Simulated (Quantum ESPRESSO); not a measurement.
# Conduction-band non-parabolicity and electron mass above the band edge in zinc-blende CdSe

**Subject:** electron mass for states well above the conduction edge of zinc-blende CdSe

## What is wanted

Electrons confined in a thin layer or a small crystal of zinc-blende CdSe, or filled in by heavy doping, occupy states well above the band edge. A level scheme or a carrier density worked out with the band-edge mass then goes wrong, because the band bends away from its parabola. Wanted are the strength of that bending and the electron mass 0.15 eV above the edge, from the gap and the edge mass alone.

Kane's model suits the purpose: the gap at Γ is direct, and the states facing each other across it are s-like above and p-like below. The model keeps only the coupling between these, and leaves out spin-orbit splitting and all remoter bands.

## From the k·p equation to the bending

The periodic part of a Bloch function obeys

$$\left[\frac{p^2}{2m_0}+V+\frac{\hbar}{m_0}\mathbf{k}\cdot\mathbf{p}+\frac{\hbar^2k^2}{2m_0}\right]u_{\mathbf{k}}=E\,u_{\mathbf{k}} .$$

Expand $u_{\mathbf{k}}$ in the conduction state $S$ and the valence states $X,Y,Z$ at Γ. By symmetry, $\mathbf{k}\cdot\mathbf{p}$ connects $S$ only to the p-like combination pointing along $\mathbf{k}$, with strength $P=(\hbar/m_0)|\langle S|p_x|X\rangle|$ in every direction. With energies counted from the conduction edge, the determinant is

$$\left(\frac{\hbar^2k^2}{2m_0}-E\right)\left(-E_g+\frac{\hbar^2k^2}{2m_0}-E\right)-P^2k^2=0 .$$

Writing $E'=E-\hbar^2k^2/2m_0$ turns this into

$$E'(E'+E_g)=P^2k^2 ,$$

whose upper root is

$$E'=\frac{-E_g+\sqrt{E_g^2+4P^2k^2}}{2}=\frac{P^2k^2}{E_g}-\frac{P^4k^4}{E_g^3}+\dots$$

Define the Kane energy $E_P=2m_0P^2/\hbar^2$ and restore the free-electron term. The order $k^2$ gives the edge mass,

$$\frac{m_0}{m^*}=1+\frac{E_P}{E_g} .$$

The order $k^4$ has the coefficient

$$-\left(\frac{\hbar^2}{2m_0}\right)^2\frac{1}{E_g}\left(\frac{m_0}{m^*}-1\right)^2=-\alpha\left(\frac{\hbar^2}{2m^*}\right)^2,\qquad \alpha=\frac{(1-m^*/m_0)^2}{E_g} .$$

The bracket appears because the free-electron term contributes to the curvature but not to the bending.

At the energy wanted here the series in $k$ no longer converges, so it is replaced by the closed form

$$E(1+\alpha E)=\frac{\hbar^2k^2}{2m^*} ,$$

which agrees with it through $k^4$. If the free-electron term is dropped altogether, this form is the secular equation itself, with $\alpha=1/E_g$. What the replacement neglects is therefore small when $m^*\ll m_0$.

Differentiation gives $(1+2\alpha E)\,dE/dk=\hbar^2k/m^*$. With $v=\hbar^{-1}dE/dk$, the velocity mass is

$$m(E)=\frac{\hbar k}{v}=m^*(1+2\alpha E) .$$

The density of states, with both spins, is

$$g(E)=\frac{2}{(2\pi)^3}\int 4\pi k^2\,\delta\big(E-E(k)\big)\,dk=\frac{k^2}{\pi^2}\frac{dk}{dE} ,$$

and its ratio to the parabolic value is $g/g_0=\sqrt{1+\alpha E}\,(1+2\alpha E)$.

## Working

| quantity | symbol | value | unit | origin |
| --- | --- | --- | --- | --- |
| direct gap at Γ | $E_g$ | 0.3646 | eV | computed [1] |
| electron mass at the band edge | $m^*$ | 0.0367 | m₀ | computed [1] |
| energy above the band edge | $E$ | 0.15 | eV | chosen condition |

[1] Computed: Quantum ESPRESSO 7.5, DFT LDA, scalar-relativistic, plane waves, GBRV ultrasoft pseudopotentials.

Constants: $\hbar^2/2m_0$ = 3.81 eV Å²; $e$ = 1.6022×10⁻¹⁹ C; $m_0$ = 9.1094×10⁻³¹ kg.

The Kane energy implied by the gap and the mass is

$$E_P=\left(\frac{1}{0.0367}-1\right)\times0.3646\ \text{eV}=9.57\ \text{eV} .$$

The crudest estimate of the bending ignores the free-electron term:

$$\alpha_0=\frac{1}{0.3646\ \text{eV}}=2.74\ \text{eV}^{-1} .$$

With that term in its place,

$$\alpha=\frac{(1-0.0367)^2}{0.3646\ \text{eV}}=2.55\ \text{eV}^{-1} .$$

At 0.15 eV the velocity mass is

$$m(E)=0.0367\,m_0\times(1+2\times2.55\times0.15)=0.0648\,m_0 .$$

The wave number there is

$$k=\sqrt{\frac{0.15\times(1+2.55\times0.15)\times0.0367}{3.81}}\ \text{Å}^{-1}=0.0447\ \text{Å}^{-1} ,$$

and the density of states exceeds the parabolic one by the factor

$$\frac{g}{g_0}=\sqrt{1.382}\times1.765=2.08 .$$

At high energy the closed form becomes a straight line, $E\approx\hbar k/\sqrt{2\alpha m^*}$. Dividing $\alpha$ by $e$ converts it from eV⁻¹ to J⁻¹, and the slope gives

$$v_\infty=\frac{1}{\sqrt{2\alpha m^*}}=\left(\frac{2\times2.55\times0.0367\times9.1094\times10^{-31}}{1.6022\times10^{-19}}\right)^{-1/2}\text{m/s}=9.69\times10^{5}\ \text{m/s} .$$

This is a property of the model band, not the saturated drift velocity of a device, which scattering decides.

| quantity | this estimate | held against | unit | estimate less reference |
| --- | --- | --- | --- | --- |
| non-parabolicity, Kane | 2.55 | 2.5 (a) | 1/eV | +0.050 (+2.0 %) |
| non-parabolicity, 1/E_g | 2.74 | 2.5 (a) | 1/eV | +0.24 (+9.6 %) |

(a) Full calculation, as in [1].

## The answer and its doubt

With the computed gap and edge mass, Kane's model makes an electron 0.15 eV above the edge about three quarters heavier than one at the edge.

The reference for $\alpha$ comes from the same density-functional calculation as the inputs. It was read from the band at 0.008 and 0.03 Å⁻¹ from Γ and averaged over directions, so it tests the model and not the material. Kane's value lies 2.0 % above it and $1/E_g$ 9.6 % above it, but these figures do not rank the two estimates, because the reference probably runs low.

The edge mass belongs to the finite step of 0.008 Å⁻¹ and is not extrapolated to Γ. Bending has already made it too heavy there, by the fraction 2.5 × 3.81 × 0.008 × 0.008 / 0.0367 = 0.017. If the reference was formed with this same mass, it misses the bending already present at the inner point. The shortfall, in eV⁻¹, is then at least 2.5 × 0.008 × 0.008 / 0.03 / 0.03 = 0.18, which is more than Kane's value lies above the reference and most of what $1/E_g$ does. The comparison therefore supports both estimates to about a tenth and cannot show that the free-electron factor improves matters. Transport results computed for CdSe were not used in it.

The state at 0.15 eV lies half as far out again as the outermost point tested, so $m(E)$ is less well secured than $\alpha$. It also carries the excess of the edge mass, and the Kane energy comes out low by about the same fraction.

For real CdSe the serious error is the gap. The local-density value is several times too small, and the real $\alpha$ is smaller in about the ratio of the gaps. The crystal cell was relaxed in the local-density approximation as well, so gap, mass and $\alpha$ belong to that lattice constant and not to the measured one. The relative rise in mass shrinks with it. The absolute rise, here $0.0281\,m_0$, is less sensitive. The mass formula gives $(m^*/m_0)/E_g=(1-m^*/m_0)/E_P$, hence

$$m(E)-m^*=2\alpha m^*E=\frac{2E}{E_P}\left(1-\frac{m^*}{m_0}\right)^3m_0 .$$

For a fixed $E_P$, a wider gap lowers this only through the heavier edge mass. The figure $0.0648\,m_0$ should not go into a device model as it stands.

## What would do better

The quickest improvement is to put a measured gap and a measured edge mass, from cyclotron resonance for instance, into the same formulas. A calculation would need a method that gives the gap correctly and includes spin-orbit coupling, which in a selenide splits the p-like states noticeably and spreads the coupling over two gaps. Infrared measurements of the mass in samples of rising electron density would test the bending directly. To decide between Kane's $\alpha$ and $1/E_g$ within the present level of theory, the edge mass would first have to be extrapolated to zero step and the reference formed with that mass.

## What the agreement says about CdSe

The mass fixes the $k^2$ term, but the $k^4$ term is a separate property of the band, and the two-level model gives its strength to about a tenth. Near Γ, then, the conduction band of zinc-blende CdSe at this level of theory bends about as strongly as it should if its s-like state is repelled mainly by the p-like valence top. A share of about a tenth from remoter bands would not show in this test, and neither does the free-electron correction, which is of similar size. The narrow computed gap favours this result by bringing the two levels close together. With the real, wider gap the remoter bands should carry relatively more weight.

Wall times in the study that this comes from, which may hold more runs than are used here (Quantum ESPRESSO's pw.x, LDA, CdSe, 2 atoms, cutoff 40 Ry), all on 4 MPI ranks of Arm Neoverse V1, shared host:

| run | k-mesh | dense mesh | runs | wall time |
| --- | --- | --- | --- | --- |
| cell relaxation | 10×10×10 | – | 1 | 45 s |
| SCF | 10×10×10 | – | 1 | 11 s |
| states at fixed density | 20×20×20 | 20×20×20 | 1 | 45 s |
| bands at fixed density | – | – | 1 | 18 s |
| relaxation of atoms | 8×8×8 | – | 2 | 47 s each |

Each time is that of one step. Some steps read the files of earlier runs, which need not all be listed here.

[Starting structures of one or more of these runs were taken from the Materials Project.]
